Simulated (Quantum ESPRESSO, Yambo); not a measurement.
# Gap slopes of CdWO4 (P2/c) from G0W0 (hydrostatic strain), part 2 of 2

Aim: the gap of CdWO4 (P2/c) under hydrostatic strain, by LDA and G0W0.

Quantum ESPRESSO 7.5 and Yambo 5.3.0; LDA and many-body steps on it, plane waves. Known limits of the many-body steps: not at the basis limit; d shell near the gap, gap tends to lie low; no spin-orbit coupling; coarse k mesh.

So far. Step 6 (G0W0, strain -1 %): The gap on the mesh goes from 3.11 eV to 4.96 eV, a correction of +1.85 eV.

## 7. G0W0, strain +1 %

Level of this step: G0W0 on LDA, plane waves, norm-conserving pseudopotentials (Yambo).

The cell differs from the one that the last finished run ended in (a 4.990 → 5.090 Å, b 5.811 → 5.929 Å, c 5.033 → 5.135 Å).

gw3.in

```
HF_and_locXC
gw0
dyson
ppa
em1d
rim_cut
RandQpts= 1000000
RandGvec= 1 RL
EXXRLvcs= 94 Ry
VXCRLvcs= 376 Ry
Chimod= "HARTREE"
% BndsRnXp
 1 | 216 |
%
NGsBlkXp= 387 RL
% LongDrXp
 1 | 1 | 1 |
%
% GbndRnge
 1 | 216 |
%
DysSolver= "n"
ExtendOut
PPAPntXp= 27.21138 eV
% QPkrange
 3 | 3 | 57 | 60 |
 1 | 1 | 57 | 60 |
%
```

Run with:

```sh
> OMP_NUM_THREADS=2 mpirun -n 4 yambo -F gw3.in -J gw3 -C gw3 > gw3.log
```

What it wrote:

```text
 Yambo, version 5.3.0

 [02] CORE Variables Setup
 =========================

  [... cell, symmetries and grids as in the set-up ...]

  [02.05] Energies & Occupations
  ==============================

  [X] === General ===
  [X] Electronic Temperature                        :  0.000000  0.000000 [eV K]
  [X] Bosonic    Temperature                        :  0.000000  0.000000 [eV K]
  [X] Finite Temperature mode                       : no
  [X] El. density                                   :  0.74877E+24 [cm-3]
[...]
Sx RL components                                 :  16061

   QP @ state[ 1 ] K range                          :  1  1
   QP @ state[ 1 ] b range                          :   57   60
   QP @ state[ 2 ] K range                          :  3  3
   QP @ state[ 2 ] b range                          :   57   60
   GF energies kind                                 : Slater exchange(X)+Perdew & Wang(C)
   GF WF`s kind                                     : Slater exchange(X)+Perdew & Wang(C)
   Xs energies kind                                 : Slater exchange(X)+Perdew & Wang(C)
   Xs WF`s kind                                     : Slater exchange(X)+Perdew & Wang(C)

 [11] Game Over & Game summary
```

Hardware: 4 MPI ranks of Arm Neoverse V2, shared host.

Numbers from this step:

```
G0W0 gap on the points computed              : 4.647 eV
starting gap on the mesh                     : 2.885 eV
k of the valence top                         : 0, -0.5, 0
k of the conduction bottom                   : 0, -0.5, 0
least direct G0W0 gap on the computed points : 4.647 eV
```

The gap on the mesh goes from 2.89 eV to 4.65 eV, a correction of +1.76 eV.

Again on this cell's own states.

## 8. G0W0, strain -2 %

The cell differs from the one that the last finished run ended in (a 5.090 → 4.939 Å, b 5.929 → 5.753 Å, c 5.135 → 4.982 Å).

gw4.in is the same as gw3.in of step 7.

Run with:

```sh
> OMP_NUM_THREADS=2 mpirun -n 4 yambo -F gw4.in -J gw4 -C gw4 > gw4.log
```

What it wrote:

```text
 Yambo, version 5.3.0

 [02] CORE Variables Setup
 =========================

  [... cell, symmetries and grids as in the set-up ...]

  [02.05] Energies & Occupations
  ==============================

  [X] === General ===
  [X] Electronic Temperature                        :  0.000000  0.000000 [eV K]
  [X] Bosonic    Temperature                        :  0.000000  0.000000 [eV K]
  [X] Finite Temperature mode                       : no
  [X] El. density                                   :  0.81966E+24 [cm-3]
[...]
Sx RL components                                 :  14741

   QP @ state[ 1 ] K range                          :  1  1
   QP @ state[ 1 ] b range                          :   57   60
   QP @ state[ 2 ] K range                          :  3  3
   QP @ state[ 2 ] b range                          :   57   60
   GF energies kind                                 : Slater exchange(X)+Perdew & Wang(C)
   GF WF`s kind                                     : Slater exchange(X)+Perdew & Wang(C)
   Xs energies kind                                 : Slater exchange(X)+Perdew & Wang(C)
   Xs WF`s kind                                     : Slater exchange(X)+Perdew & Wang(C)

 [11] Game Over & Game summary
```

Numbers from this step:

| Item | Value |
| --- | --- |
| G0W0 gap on the points computed | 5.105 eV |
| starting gap on the mesh | 3.220 eV |
| k of the valence top | 0, -0.5, 0 |
| k of the conduction bottom | 0, -0.5, 0 |
| least direct G0W0 gap on the computed points | 5.105 eV |

The gap on the mesh goes from 3.22 eV to 5.10 eV, a correction of +1.88 eV.

Again on this cell's own states.

## 9. G0W0, strain +2 %

The cell differs from the one that the last finished run ended in (a 4.939 → 5.141 Å, b 5.753 → 5.988 Å, c 4.982 → 5.186 Å).

gw5.in is the same as gw4.in of step 8.

Run with:

```sh
> OMP_NUM_THREADS=2 mpirun -n 4 yambo -F gw5.in -J gw5 -C gw5 > gw5.log
```

What it wrote:

```text
 Yambo, version 5.3.0

 [02] CORE Variables Setup
 =========================

  [... cell, symmetries and grids as in the set-up ...]

  [02.05] Energies & Occupations
  ==============================

  [X] === General ===
  [X] Electronic Temperature                        :  0.000000  0.000000 [eV K]
  [X] Bosonic    Temperature                        :  0.000000  0.000000 [eV K]
  [X] Finite Temperature mode                       : no
  [X] El. density                                   :  0.72696E+24 [cm-3]
[...]
Sx RL components                                 :  16535

   QP @ state[ 1 ] K range                          :  1  1
   QP @ state[ 1 ] b range                          :   57   60
   QP @ state[ 2 ] K range                          :  3  3
   QP @ state[ 2 ] b range                          :   57   60
   GF energies kind                                 : Slater exchange(X)+Perdew & Wang(C)
   GF WF`s kind                                     : Slater exchange(X)+Perdew & Wang(C)
   Xs energies kind                                 : Slater exchange(X)+Perdew & Wang(C)
   Xs WF`s kind                                     : Slater exchange(X)+Perdew & Wang(C)

 [11] Game Over & Game summary
```

Numbers from this step:

```
G0W0 gap on the points computed              : 4.491 eV
starting gap on the mesh                     : 2.772 eV
k of the valence top                         : 0, -0.5, 0
k of the conduction bottom                   : 0, -0.5, 0
least direct G0W0 gap on the computed points : 4.491 eV
```

The gap on the mesh goes from 2.77 eV to 4.49 eV, a correction of +1.72 eV.

Again on this cell's own states.

## 10. The series

One mesh (4×2×2), Godby-Needs plasmon pole, 216 bands in every cell; hydrostatic strain per length. Fractional positions are the same in all cells, though this structure has free coordinates, so these are clamped-ion slopes.

```tsv
strain (%)	LDA gap (eV)	G0W0 gap (eV)	least direct G0W0 gap (eV)	G0W0 edges
-2	3.220	5.105	5.105	(0.000, -0.500, 0.000) to (0.000, -0.500, 0.000)
-1	3.109	4.955	4.955	(0.000, -0.500, 0.000) to (0.000, -0.500, 0.000)
+0	2.998	4.802	4.802	(0.000, -0.500, 0.000) to (0.000, -0.500, 0.000)
+1	2.885	4.647	4.647	(0.000, -0.500, 0.000) to (0.000, -0.500, 0.000)
+2	2.772	4.491	4.491	(0.000, -0.500, 0.000) to (0.000, -0.500, 0.000)
```

## 11. Outcome

```
slope under compression      : −111 (LDA) and −151 (G0W0) meV per %
slope under tension          : −113 (LDA) and −156 (G0W0) meV per %
ions                         : clamped: fractional positions held
GW settings, unstrained cell : 4×2×2 mesh, 216 bands
known limits                 : not at the basis limit; d shell near the gap, gap tends to lie low; no spin-orbit coupling; coarse k mesh
```

On the side of compression the slopes of gap against strain are −111 (LDA) and −151 (G0W0) meV per %. On the side of tension the slopes of gap against strain are −113 (LDA) and −156 (G0W0) meV per %. One line through all points gives volume deformation potentials of -3.73 eV (LDA) and -5.12 eV (G0W0). Gaps are read on the mesh, so a valley between its points is missed. Bands and cutoff are finite, so the gap is not at the basis limit. The miss can reach some tenths of an eV and take either sign; the mesh is an error of its own. In the G0W0 run levels were corrected at 2 k points alone, so a gap called «on the mesh» is the least over those, and an edge elsewhere would be missed. The 4×2×2 mesh is coarse for this cell, which bears on the long-range parts of exchange and screening. A d shell, filled or nearly so, lies near the gap. One-shot GW converges very slowly in bands there, not always from below, and on a semilocal start the gap tends to come out low; starts rich in exact exchange can overshoot instead. The many-body steps are scalar-relativistic: spin-orbit coupling is not in them.

[Paths, hosts, dates, memory and timing lines, banners, echoed tables and standing remarks are left out of the program output.]

[Logs are printed without paths, hosts, clocks, repeated set-up lines and the standing remarks that a program may print on its own settings, such as how far it seeks lower states.]

[Runs of the session that timed out or met a known fault of the program may be left out.]

[Hosts, paths, dates, database ids (printed as entryN), source tags and the programs' standing remarks are cut or masked in the printed files.]
